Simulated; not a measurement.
# Angle-resolved view of bilayer T-CdI2, part 2 of 2

How far below the vacuum do the levels of bilayer T-CdI2 lie, and where along the normal do they sit?

DFT, PBEsol, plane-wave PAW, default files, scalar-relativistic (the session's first sound run).

So far, ionisation potential, upper face (eV): step 2 (relaxation) 6.29.

### Step 3. Layer-resolved bands, DOS and potential (continued)

From the valence-band maximum. Planar mean, electrostatic potential against z:

z (Å), planar mean, electrostatic potential (eV) and a bar from the least value:
```
        0       6.29 ##############################
        1       6.29 ##############################
        2       6.29 ##############################
        3       6.29 ##############################
        4       6.29 ##############################
        5       6.27 ##############################
        6       5.98 #############################
        7       1.22 #############
        8      -0.61 ######
        9      -1.80 ##
       10      -1.47 ###
       11      -0.10 ########
       12       2.73 ##################
       13       4.59 ########################
       14       0.03 #########
       15      -1.46 ###
       16      -2.47 
       17      -1.33 ####
       18       0.02 #########
       19       5.57 ############################
       20       6.25 ##############################
       21       6.29 ##############################
       22       6.29 ##############################
       23       6.29 ##############################
       24       6.29 ##############################
       25       6.29 ##############################
```

The spectra weight each projected shell by its atomic cross section (Dirac–Hartree–Slater) and angular factor, for unpolarised light with the analyser at 54.7° from the beam. Broadening, on top of any smearing of the DOS itself: a Gaussian of 0.3 eV and a Lorentzian of 0.05 eV plus 0 times the binding energy (full widths), Fermi edge at 300 K. Each atom is damped by exp[−depth/(λ cos θ)], θ = 0° from the normal, λ from the universal curve. Curves are cut 10 eV under the photon energy, above any shell that the free atom's threshold puts out of reach, or at the lower edge of the window: 10.4 eV at 21.2 eV, 14 eV at 60 eV, 14 eV at 1486.7 eV, 14 eV at 8047.8 eV and 14 eV at 9251.7 eV. A star in tables and legends marks shells that hold the states left over by the projection (1.0 % of the filled ones), a stand-in for orbitals that the files don't project on. Dipole terms alone, which is rough above 3 keV; no background, satellites or final-state effects.

How the area divides among the shells (%):

```csv
shell,21.2 eV,60 eV,1486.7 eV,8047.8 eV,9251.7 eV
I 5s,0.0,1.2,10.0,32.5,35.3
I 5p,68.8,3.3,21.8,41.7,41.9
Cd 5s,0.0,0.1,0.8,2.5,2.7
Cd 4d,31.1,95.4,67.4,23.2,20.0
```

Cross sections used, in Mb an electron:

```csv
shell,21.2 eV,60 eV,1486.7 eV,8047.8 eV,9251.7 eV
I 5s,-,0.063,9.6e-4,3.8e-5,2.8e-5
I 5p,1.9,0.062,7.5e-4,1.8e-5,1.2e-5
Cd 5s,0.0084,0.029,3.6e-4,1.4e-5,1.0e-5
Cd 4d,0.96,2.1,0.0026,1.1e-5,6.4e-6
```

Regions along c: top from 15.0 to 21.6 Å, middle from 10.2 to 15.0 Å.

States with weight above 0.08 nearest the zero at K of the zone, within the window kept, -4.1 to 6.8 eV (levels that the program groups as degenerate share a row):

```csv
E (eV),"weight, total","weight, top","weight, middle"
-3.95,1.00,0.31,0.39
-3.82,1.00,0.35,0.29
-2.73,2.00,0.51,0.98
-2.32,2.00,0.73,0.53
-2.30,1.00,0.29,0.42
-2.00,1.00,0.27,0.47
-0.93,2.00,0.70,0.60
-0.31,2.00,0.56,0.89
2.85,1.00,0.33,0.34
3.43,1.00,0.35,0.30
```

States with weight above 0.08 nearest the zero at Γ of the zone, within the window kept, -4.1 to 6.8 eV (levels that the program groups as degenerate share a row):

```csv
E (eV),"weight, total","weight, top","weight, middle"
-3.71,1.00,0.30,0.39
-3.16,1.00,0.39,0.22
-1.29,1.00,0.33,0.33
-0.49,2.00,0.32,1.35
-0.35,2.00,0.64,0.72
-0.35,1.00,0.30,0.39
-0.14,2.00,0.79,0.41
-0.02,2.00,0.49,1.02
2.66,1.00,0.34,0.33
3.33,1.00,0.37,0.26
```

States with weight above 0.08 nearest the zero at M of the zone, within the window kept, -4.1 to 6.8 eV (levels that the program groups as degenerate share a row):

```csv
E (eV),"weight, total","weight, top","weight, middle"
-1.92,1.00,0.30,0.40
-1.61,1.00,0.24,0.51
-1.42,1.00,0.33,0.35
-1.35,1.00,0.35,0.30
-0.60,1.00,0.30,0.40
-0.41,1.00,0.33,0.34
-0.40,1.00,0.32,0.36
-0.13,1.00,0.25,0.49
2.40,1.00,0.34,0.32
2.58,1.00,0.36,0.28
```

The largest force component on a free atom is 0.065 eV/Å. The relaxation held a dispersion term that this run leaves out, so the two needn't agree; the term doesn't enter the levels.

### Step 4. With spin–orbit coupling

This step: DFT, PBEsol, plane-wave PAW, default files, with spin-orbit coupling.

Spin–orbit coupling splits and shifts levels of heavy atoms, so the bands are solved again with spinors.

The input, input.yaml:

```yaml
crystal:
  lattice:
    - [4.2440000002, 0.0, 0.0]
    - [-2.1220000001, 3.6754118138, 0.0]
    - [0.0, 0.0, 25.2775256]
  atoms:
    - { symbol: I, position: [0.3333333333, 0.6666666667, 0.6943067769] }
    - { symbol: Cd, position: [0.0, 0.0, 0.6278310515] }
    - { symbol: I, position: [0.6666666667, 0.3333333333, 0.5614941576] }
    - { symbol: I, position: [0.3333333333, 0.6666666667, 0.4385058424] }
    - { symbol: Cd, position: [0.0, 0.0, 0.3721689485] }
    - { symbol: I, position: [0.6666666667, 0.3333333333, 0.3056932231] }
kpoints:
  mp_grid: { grid: [6, 6, 1] }
  band_path:
    path:
      - [0.3333333333333, 0.3333333333333, 0.0]
      - [0.0, 0.0, 0.0]
      - [0.5, 0.0, 0.0]
      - [0.3333333333333, 0.3333333333333, 0.0]
    npoints: 20
scf:
  occupations: { method: fermi_dirac, width: 0.02 }
  n_extra_bands: 24
hamiltonian:
  xc: pbesol
  pseudopotentials: { kind: paw_fr }
output:
  forces: true
  write_potential: true
  volumetric_format: []
  fatbands: true
magnetization:
  noncollinear: true
  spin_orbit: true
```

Command:

```
$ dft run input.yaml --threads 4 --pin off --max-ram 12288MiB --backend cpu --events-out ev --progress --plain --runs-dir out
```

The job ended after 7.6 min (4 threads of Arm Neoverse V1, shared host; peak memory 4.3 GiB; 30 min of CPU time).

This step gave:

| Item | Value |
| --- | --- |
| free energy | -46117.7849 eV |
| Fermi energy | 1.817 eV |
| gap on the k-mesh | 2.099 eV |
| gap on the path | 2.099 eV |
| least direct gap on the path | 2.354 eV |
| valence top on path | 0 eV |
| ionisation potential, upper face | 5.951 eV |
| upper vacuum level less the lowest empty level (Kohn–Sham affinity) | 3.852 eV |
| ionisation potential, lower face | 5.951 eV |

Electronic bands along the path, in eV, zero at the valence-band maximum; v1 is the highest filled band, c1 the lowest empty one:

```csv
point,v4,v3,v2,v1,c1,c2,c3,c4
K,-0.72,-0.72,-0.51,-0.51,2.53,2.53,3.11,3.11
halfway,-0.58,-0.58,-0.24,-0.24,3.00,3.00,3.07,3.07
Γ,-0.12,-0.12,0.00,0.00,2.35,2.35,3.04,3.04
halfway,-0.45,-0.45,-0.11,-0.11,2.71,2.71,3.11,3.11
M,-0.41,-0.41,-0.31,-0.31,2.10,2.10,2.28,2.28
halfway,-0.69,-0.69,-0.45,-0.45,2.53,2.53,2.68,2.68
K,-0.72,-0.72,-0.51,-0.51,2.53,2.53,3.11,3.11
```

The two runs compared:

```csv
quantity,this run,base run,difference
"ionisation potential, upper face (eV)",5.9513,6.2875,-0.336
upper vacuum level less the lowest empty level (Kohn–Sham affinity) (eV),3.8522,3.8846,-0.0324
gap on the k-mesh (eV),2.0992,2.4029,-0.304
```

The two runs differ clearly in the gap on the k-mesh: 2.10 eV against 2.40 eV.

### Step 5. Summary of results

```yaml
ionisation_potential: 6.29 eV
electron_affinity_kohn_sham: 3.88 eV
```

What this shows: The valence top of bilayer T-CdI2 lies 6.29 eV below the vacuum and the lowest empty level 3.88 eV without spin–orbit coupling (5.95 and 3.85 eV with it). The gap on the path is indirect, from a point between Γ and M to M; with spin–orbit coupling it is indirect, from Γ to M, 2.10 eV. At 21.2 eV the valence spectrum has its highest listed peaks within 9.95 eV at 0.3 eV (I 5p), 0.7 eV (I 5p), 1.4 eV (I 5p), 1.9 eV (I 5p) and 7.4 eV (Cd 4d). At 1486.7 eV the valence spectrum has its highest listed peak within 13 eV at 7.4 eV (Cd 4d). The shell named is the one with most of the intensity, cross sections included, not always the one with most states there. In the main run, from 1486.7 eV towards hard X-rays the I 5s share grows by 25 points, as its cross section falls more slowly with photon energy than those of the shells it gains on. With spin-orbit coupling on, the ionisation potential moves from 6.29 to 5.95 eV. The in-plane lattice is the parent's, not this functional's own, and band edges are sensitive to such strain. Semilocal functionals put filled localised shells such as Cd 4d too near the top of the filled states. The affinity uses the Kohn–Sham gap, which is too small, so the true affinity is lower and the true ionisation potential usually higher.

[Logs are printed without paths, hosts, clocks, repeated set-up lines and the standing remarks that a program may print on its own settings, such as how far it seeks lower states.]

[Hosts, paths, dates, database ids (printed as entryN), source tags and the programs' standing remarks are cut or masked in the printed files.]

[Maps of the electrostatic potential energy from the program leave out the sawtooth potential of an applied field or a dipole correction, so their vacuum need not be flat; work functions include it.]
